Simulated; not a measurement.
## Magnetic state of V3Pt from several starts

Aim: find out whether V3Pt carries moments, and which collinear order costs least.

Method: PBEsol; plane-wave spin-polarised DFT, collinear, default PAW files, self-consistent single point.

## (1) The starting structure

It takes space group Pm-3m (No. 221, cubic). The conventional cell has a = 3.918 Å, b = 3.918 Å, c = 3.918 Å, α = 90.00°, β = 90.00°, γ = 90.00°. Nearest to V lie 4 Pt at 2.77 Å and 8 V at 2.77 Å. Pt has 12 V at 2.77 Å nearest. Farther neighbours are not listed.

## (2) Order 1, typed as ferro ++++

The density is converged from the given moments; the state reached depends on that start.

All moments start parallel, the simplest order.

Contents of input.yaml:

```yaml
crystal:
  lattice:
    - [3.918, 0.0, 0.0]
    - [0.0, 3.918, 0.0]
    - [0.0, 0.0, 3.918]
  atoms:
    - { symbol: V, position: [0.0, 0.5, 0.5], spin: 1.5 }
    - { symbol: V, position: [0.5, 0.0, 0.5], spin: 1.5 }
    - { symbol: V, position: [0.5, 0.5, 0.0], spin: 1.5 }
    - { symbol: Pt, position: [0.0, 0.0, 0.0], spin: 0.6 }
magnetization:
  spin_polarized: true
kpoints:
  mp_grid: { grid: [10, 10, 10] }
hamiltonian:
  xc: pbesol
scf:
  occupations: { method: fermi_dirac, width: 0.1 }
  lower_state_search: "off"
checkpoint:
  write: ground.run
  compress: false
  write_wavefunctions: false
  write_every: 100000
```

On the command line:

```bash
$ dft run input.yaml --threads 2 --pin off --max-ram 5120MiB --backend cpu --events-out ev --progress --plain --runs-dir out
```

Numbers of over 12 decimals in the logs are rounded to 6 here.

Output:

```text
Engine: dft, aarch64-unknown-linux-gnu
Pseudopotentials: kind: paw
Pseudopotential: V, paw, valence charge 13, recommended cutoff 420 eV (normal), V.paw
Pseudopotential: Pt, paw, valence charge 18, recommended cutoff 420 eV (normal), Pt.paw
Functional definition: PBEsol
  exchange = pbesol_x
  correlation = pbesol_c
Crystal: 4 atoms, lattice volume = 60.144 Å³
Basis set: ecut = 420 eV, 1189 PW (Γ)
Bands: 38, of which v1, the nominal top of the filled ones, is band 29 counted from 1 (28 counted from 0)
Symmetry: 48 space group operations
Space group: Pm-3m (ITA 221), of the structure as read, at distance tolerance 3.9e-5 Å
Magnetic group: BNS 221.92 (UNI 1594), of the structure as read, at distance tolerance 3.9e-5 Å
k-points: 56 of 1000
Non-local potential: V, projectors of the file, l = 0: 3, l = 1: 2, l = 2: 3, l = 3: 1
Non-local potential: Pt, projectors of the file, l = 0: 3, l = 1: 2, l = 2: 2, l = 3: 1
PAW form: soft (Blöchl's): semilocal exchange-correlation on the pseudo side does not see the compensation charge
PAW frozen core: V, regenerated for the run's functional, and the local potential with it (the file was generated under x = pbe(κ = 0.804, μ = 0.219515), c = pbe(β = 0.066725))
PAW frozen core: Pt, regenerated for the run's functional, and the local potential with it (the file was generated under x = pbe(κ = 0.804, μ = 0.219515), c = pbe(β = 0.066725))
PAW one-centre angular grid: V, 590 points (default); XC on 64 Gauss nodes
PAW one-centre angular grid: Pt, 590 points (default); XC on 64 Gauss nodes
Initial density: superposition of atomic densities (chi_scale 0.1, normalization cell, long waves kept (reshape's long-wave potential 0.00 eV rms))
Starting moments: Σ|m| = 5.1 μB on 4 of 4 sites
Initial wavefunctions: pseudopotential atomic-orbital guess
Functional: x = pbesol(κ = 0.804, μ = 0.123457), c = pbesol(β = 0.046)
SCF iter   1: F=—  HF=-21051.717447 eV  |F-HF|=—  |Δ(HF+E_count)|=         —  Δρ=1.74e-1 (↑1.74e-1 ↓1.73e-1)  dr2=1.46e2  dr2_m=8.80e-1  M=3.213 μB ∫|m|=3.219 μB  β_m=0.30  ethr=3.10e-3  ⟨swp⟩=3.4  Hψ=12690  notcnv=0
preconditioner: auto → Kerker (q_TF=auto, 2.704 Å⁻¹)  [metal: Δε(μ)=0.008 eV  Ē_g=3.888 eV  σ=0.100 eV  W_gap=0.02  n_scr=18 (ndim 8)  ℏωp=23.9 eV  f_vac=0.000  D(μ)=6.57/eV (n_scr^D=80)]
spin=Collinear: Kerker preconditioning applied to the charge; magnetization (m = ρ↑ − ρ↓) channel mixes plain (no charge-response kernel on spin).
SCF iter   2: F=—  HF=-21041.066875 eV  |F-HF|=—  |Δ(HF+E_count)|=    1.07e1  Δρ=9.42e-2 (↑9.42e-2 ↓2.73e-2)  dr2=4.67e0  dr2_m=1.40e0  M=2.363 μB ∫|m|=2.367 μB  β_m=0.30  ethr=3.10e-3  ⟨swp⟩=3.9  Hψ=10737  notcnv=0  defer=11
SCF iter   3: F=—  HF=-21040.410942 eV  |F-HF|=—  |Δ(HF+E_count)|=   6.56e-1  Δρ=5.66e-2 (↑5.66e-2 ↓2.27e-2)  dr2=1.33e0  dr2_m=6.87e-1  M=2.325 μB ∫|m|=2.328 μB  β_m=0.30  ethr=3.10e-3  ⟨swp⟩=2.6  Hψ=7813  notcnv=0  defer=25
SCF iter   4: F=—  HF=-21040.263675 eV  |F-HF|=—  |Δ(HF+E_count)|=   1.47e-1  Δρ=2.96e-2 (↑1.90e-2 ↓2.96e-2)  dr2=2.64e-1  dr2_m=2.90e-1  M=2.377 μB ∫|m|=2.378 μB  β_m=0.30  ethr=2.34e-3  ⟨swp⟩=2.2  Hψ=7628  notcnv=0  defer=23
SCF iter   5: F=—  HF=-21040.317791 eV  |F-HF|=—  |Δ(HF+E_count)|=   5.41e-2  Δρ=2.95e-2 (↑2.95e-2 ↓1.65e-2)  dr2=3.71e-1  dr2_m=2.48e-1  M=2.146 μB ∫|m|=2.148 μB  β_m=0.30  ethr=4.64e-4  ⟨swp⟩=2.0  Hψ=8526  notcnv=0  defer=5
SCF iter   6: F=—  HF=-21040.286928 eV  |F-HF|=—  |Δ(HF+E_count)|=   3.09e-2  Δρ=1.72e-2 (↑1.72e-2 ↓1.59e-2)  dr2=1.94e-2  dr2_m=1.48e-1  M=2.056 μB ∫|m|=2.058 μB  β_m=0.30  ethr=4.64e-4  ⟨swp⟩=2.1  Hψ=6107  notcnv=0  defer=1
Mixer restart at iter 6: flushing history
spin-set hold released at iteration 6 (site moments contracting): the magnetisation degrees of freedom join the quasi-Newton model from the next iteration; the mixer history was flushed
SCF iter   7: F=—  HF=-21040.304664 eV  |F-HF|=—  |Δ(HF+E_count)|=   1.77e-2  Δρ=1.40e-2 (↑1.37e-2 ↓1.40e-2)  dr2=1.60e-3  dr2_m=1.05e-1  M=1.937 μB ∫|m|=1.939 μB  β_m=0.56  ethr=3.40e-5  ⟨swp⟩=1.9  Hψ=4911  notcnv=0  defer=1
SCF iter   8: F=—  HF=-21040.357865 eV  |F-HF|=—  |Δ(HF+E_count)|=   5.32e-2  Δρ=1.01e-2 (↑1.01e-2 ↓5.28e-3)  dr2=5.05e-2  dr2_m=2.79e-2  M=1.450 μB ∫|m|=1.453 μB  β_m=0.61  ethr=2.80e-6  ⟨swp⟩=2.3  Hψ=8212  notcnv=0  defer=1
SCF iter   9: F=—  HF=-21040.369279 eV  |F-HF|=—  |Δ(HF+E_count)|=   1.14e-2  Δρ=3.18e-3 (↑3.18e-3 ↓3.05e-3)  dr2=3.10e-4  dr2_m=5.21e-3  M=1.038 μB ∫|m|=1.041 μB  β_m=0.81  ethr=2.80e-6  ⟨swp⟩=2.1  Hψ=8886  notcnv=0  defer=1
SCF iter  10: F=—  HF=-21040.383259 eV  |F-HF|=—  |Δ(HF+E_count)|=   1.40e-2  Δρ=2.17e-3 (↑2.17e-3 ↓1.30e-3)  dr2=9.76e-4  dr2_m=1.50e-3  M=0.592 μB ∫|m|=0.594 μB  β_m=0.85  ethr=5.43e-7  ⟨swp⟩=2.3  Hψ=7896  notcnv=0
SCF iter  11: F=—  HF=-21040.387915 eV  |F-HF|=—  |Δ(HF+E_count)|=   4.66e-3  Δρ=9.46e-4 (↑5.59e-4 ↓9.46e-4)  dr2=2.84e-4  dr2_m=2.62e-4  M=0.252 μB ∫|m|=0.252 μB  β_m=0.93  ethr=5.43e-7  ⟨swp⟩=2.2  Hψ=7700  notcnv=0
SCF iter  12: F=—  HF=-21040.388842 eV  |F-HF|=—  |Δ(HF+E_count)|=   9.27e-4  Δρ=2.45e-4 (↑2.42e-4 ↓2.45e-4)  dr2=2.30e-5  dr2_m=2.73e-5  M=0.075 μB ∫|m|=0.075 μB  β_m=0.96  ethr=4.98e-7  ⟨swp⟩=2.0  Hψ=7605  notcnv=0
SCF iter  13: F=—  HF=-21040.388946 eV  |F-HF|=—  |Δ(HF+E_count)|=   1.04e-4  Δρ=8.20e-5 (↑4.08e-5 ↓8.20e-5)  dr2=1.24e-5  dr2_m=5.95e-7  M=-0.010 μB ∫|m|=0.010 μB  β_m=0.98  ethr=4.03e-8  ⟨swp⟩=2.0  Hψ=7619  notcnv=0
SCF iter  14: F=—  HF=-21040.388946 eV  |F-HF|=—  |Δ(HF+E_count)|=   2.96e-7  Δρ=1.76e-5 (↑1.16e-5 ↓1.76e-5)  dr2=5.72e-7  dr2_m=2.12e-8  M=-0.002 μB ∫|m|=0.002 μB  β_m=0.92  ethr=2.18e-8  ⟨swp⟩=1.5  Hψ=4908  notcnv=0
iter 15 did not close the SCF: its close was put off for a magnetic moment that had not settled (scf_convergence_deferred on its scf_iter line)
SCF iter  15: F=-21040.388946 eV  HF=-21040.388946 eV  |F-HF|=7.53e-9  |Δ(HF+E_count)|=   1.89e-8  Δρ=3.02e-6 (↑3.02e-6 ↓2.11e-6)  dr2=1.28e-8  dr2_m=8.67e-10  M=-0.000 μB ∫|m|=0.000 μB  β_m=0.96  ethr=1.75e-10  ⟨swp⟩=1.0  Hψ=10808  notcnv=0
iter 16 did not close the SCF: its close was put off for a magnetic moment that had not settled (scf_convergence_deferred on its scf_iter line)
SCF iter  16: F=-21040.388946 eV  HF=-21040.388946 eV  |F-HF|=6.55e-10  |Δ(HF+E_count)|=   1.34e-9  Δρ=1.08e-6 (↑1.08e-6 ↓6.84e-7)  dr2=1.08e-9  dr2_m=1.77e-10  M=-0.000 μB ∫|m|=0.000 μB  β_m=0.98  ethr=2.25e-11  ⟨swp⟩=1.0  Hψ=10152  notcnv=0
SCF iter  17: F=-21040.388946 eV  HF=-21040.388946 eV  |F-HF|=8.00e-11  |Δ(HF+E_count)|=  4.07e-10  Δρ=2.31e-7 (↑2.31e-7 ↓1.81e-7)  dr2=1.01e-10  dr2_m=1.24e-12  M=0.000 μB ∫|m|=0.000 μB  ethr=1.89e-12  ⟨swp⟩=1.0  Hψ=11509  notcnv=0
WARN: the starting moments were not kept: the SCF closed with an absolute magnetisation of 9.9e-6 μB, where they sum to 5.1 μB in size (4 sites). That is at most 0.1 of that sum. Measured as dr2_m measures the in/out step, that magnetisation stands 1.9e-11 eV from none, at or under the dr2_threshold of 1.0e-7 eV: it is no larger than a step whose dr2_m would equal this threshold. The system may hold no moment; this S [...]
SCF 1 converged in 17 iterations: F = -21040.388946 eV  dr2 = 1.01e-10
  greatest PAW one-centre occupation: 1.000 electrons in one spin orbital (limit 2), on the Pt atom at site 3 (counted from 0), in its partial waves of l = 0
SCF converged after 17 iterations
Magnetization: 0.0000 μB (28.5000 up, 28.5000 down)
Absolute magnetization: 0.0000 μB (∫|ρ↑−ρ↓|, with the PAW one-centre terms)
Spin contamination: 0.0000 ħ² per cell (⟨S²⟩ above its minimum at these occupations)
Per-site moments (μB) at R_I (Å): [(2.83206208790907e-6, 1.142808), (2.8320620880317176e-6, 1.142808), (2.832062087730368e-6, 1.142808), (-2.439891925750971e-7, 1.142808)]
Free energy (F): -21040.388946 eV
Harris-Foulkes:  -21040.388946 eV  (|F-HF|=8.00e-11)
Internal energy: -21040.165326 eV  (E = F + TS)
E sigma→0 (E₀):  -21040.277136 eV
Entropy (-TS):   -0.223621 eV (-55.905 meV/atom)
Fermi energy:    16.852969 eV
--- Per-component energies (eV) ---
  E_band       = -684.330644
  E_kinetic    = 1635.521885
  E_local      = -4492.345760  (includes V_loc(G=0)·N_el)
  E_nonlocal   = 66.589665
  E_hartree    = 1888.964128
  E_xc         = -646.189636
  E_vxc        = -793.481297  (∫ρ·V_xc dr)
  E_paw        = -12572.330412  (= ΣΔE_a)
  E_vpaw       = -878.544620  (= ΣTr[D̂ρ^β])
  E_aug_tail   = 0.000963  (compensation charges beyond the density's cutoff)
  E_ewald      = -6921.112178
  E_core_change = 0.736019  (= ΣΔE_core)
  E_smearing   = -0.223621  (= −TS)
  E_closure    = -0.000000  (closes the sum)
  Σ components = -21040.388946   (vs F -21040.388946, Δ=0.00e0)
```

The job ended after 14 s (2 threads of Arm Neoverse V1, shared host; peak memory 0.44 GiB).

Reading the cycles: dr2 is the Hartree energy of the density residual (eV), the measure of convergence; HF is the Harris–Foulkes estimate of the energy, which meets the free energy F at convergence.

The site moment vanishes on all atoms.

The run ends non-magnetic by the rule used here (no moment over 0.15 μB; the largest is 0.000).

## (3) Order 2, typed as antiferro q=(0,0,1/2) +−−++−+−

Wavevectors q are in fractions of the reciprocal vectors of the first cell as typed.

Opposed moments come next; the k mesh has the same density, so that energies compare.

The cell is doubled to 8 atoms to hold this order.

input.yaml, the sections that differ from step 2:

```yaml
crystal:
  lattice:
    - [3.918, 0.0, 0.0]
    - [0.0, 3.918, 0.0]
    - [0.0, 0.0, 7.836]
  atoms:
    - { symbol: V, position: [0.0, 0.5, 0.25], spin: 1.5 }
    - { symbol: V, position: [0.0, 0.5, 0.75], spin: -1.5 }
    - { symbol: V, position: [0.5, 0.0, 0.25], spin: -1.5 }
    - { symbol: V, position: [0.5, 0.0, 0.75], spin: 1.5 }
    - { symbol: V, position: [0.5, 0.5, 0.0], spin: 1.5 }
    - { symbol: V, position: [0.5, 0.5, 0.5], spin: -1.5 }
    - { symbol: Pt, position: [0.0, 0.0, 0.0], spin: 0.6 }
    - { symbol: Pt, position: [0.0, 0.0, 0.5], spin: -0.6 }
kpoints:
  mp_grid: { grid: [10, 10, 5] }
output:
  write_density: true
  write_potential: true
  elf: true
  volumetric_format: npy
# magnetization, hamiltonian, scf, checkpoint: as in step 2
```

Output:

```text
[...]
Crystal: 8 atoms, lattice volume = 120.288 Å³
Basis set: ecut = 420 eV, 2355 PW (Γ)
Bands: 75, of which v1, the nominal top of the filled ones, is band 57 counted from 1 (56 counted from 0)
Symmetry: 8 space group operations
[...]
k-points: 63 of 500 (time reversal used)
[...]
Starting moments: Σ|m| = 10.2 μB on 8 of 8 sites
Starting magnetic order: antiferromagnet; a translation exchanges its spin sublattices: spin-degenerate at every k-point
[...]
SCF iter   1: F=—  HF=-42103.768679 eV  |F-HF|=—  |Δ(HF+E_count)|=         —  Δρ=1.71e-1 (↑1.71e-1 ↓1.71e-1)  dr2=2.88e2  dr2_m=1.31e0  M=0.000 μB ∫|m|=7.024 μB  β_m=0.30  ethr=3.10e-3  ⟨swp⟩=3.1  Hψ=13520  notcnv=0
[...]
SCF iter  24: F=-42080.777892 eV  HF=-42080.777892 eV  |F-HF|=3.31e-9  |Δ(HF+E_count)|=   3.35e-9  Δρ=8.28e-7 (↑8.28e-7 ↓8.28e-7)  dr2=3.60e-9  dr2_m=8.97e-11  M=0.000 μB ∫|m|=0.000 μB  ethr=2.36e-12  ⟨swp⟩=1.0  Hψ=13509  notcnv=0
[...]
SCF 1 converged in 24 iterations: F = -42080.777892 eV  dr2 = 3.60e-9
[...]
SCF converged after 24 iterations
Magnetization: 0.0000 μB (57.0000 up, 57.0000 down)
Absolute magnetization: 0.0001 μB (∫|ρ↑−ρ↓|, with the PAW one-centre terms)
[...]
Per-site moments (μB) at R_I (Å): [(-5.756145232116592e-7, 1.142808), (5.756145232116597e-7, 1.142808), (5.756145220767079e-7, 1.142808), (-5.756145220767074e-7, 1.142808), (1.574188408608107e-5, 1.142808), (-1.574188408608107e-5, 1.142808), (6.760038592816843e-7, 1.142808), (-6.760038592816851e-7, 1.142808)]
Free energy (F): -42080.777892 eV
[...]
Internal energy: -42080.330651 eV  (E = F + TS)
E sigma→0 (E₀):  -42080.554272 eV
Entropy (-TS):   -0.447241 eV (-55.905 meV/atom)
Fermi energy:    16.852973 eV
[...]
--- Band table (eV; the first three rows and the last of 126) ---
  k-point 0 ↑: bands = [... 53 lower, 17.2479, 17.3463, 17.3463, 17.5273, 17.5273, 17.8851, 18.0091, 18.0391, ... 14 higher]
  k-point 1 ↑: bands = [... 53 lower, 17.2206, 17.2206, 17.3372, 17.3992, 17.5500, 17.8668, 18.0542, 18.2630, ... 14 higher]
  k-point 2 ↑: bands = [... 53 lower, 16.9375, 17.1770, 17.1770, 17.6126, 17.6126, 17.6166, 17.6378, 17.7228, ... 14 higher]
  k-point 62 ↓: bands = [... 53 lower, 16.2596, 16.3444, 16.3444, 16.5133, 16.6913, 16.9186, 16.9186, 17.0093, ... 14 higher]
```

Wall time 97 s (2 threads); peak memory 0.83 GiB.

The site moment vanishes on all atoms.

The run ends non-magnetic by the rule used here (no moment over 0.15 μB; the largest is 0.000).

## (4) Summary of results

| Property | Result |
| --- | --- |
| lowest state found | non-magnetic |
| starts that kept a moment | 0 of 2 |

In words: None of the 2 starts keeps a moment, so these runs find no magnetism at this level; orders in larger cells may still exist. The runs' energies spread over under 0.001 meV an atom.

**Limits.** Only free energies at a smearing of 0.1 eV are compared; with states at the Fermi level the differences shift at zero width. Only 1 distinct collinear end states were compared; further patterns, canted and longer-period orders are not in the ranking. The cell is a database entry; whether it is the phase that this substance takes at low temperature was not checked, so the results belong to this structure alone. The program's own search for lower states was off in the run that this rests on.

[Logs and program files are shortened in this print: banners, set-up blocks, solver, clock and traceback lines can be left out without a mark of their own.]

[Logs are printed without paths, hosts, clocks, repeated set-up lines and the standing remarks that a program may print on its own settings, such as how far it seeks lower states.]

[Hosts, paths, dates, database ids (printed as entryN), source tags and the programs' standing remarks are cut or masked in the printed files.]

[Where a cell is said to come from a database of computed structures, the database is the Materials Project.]
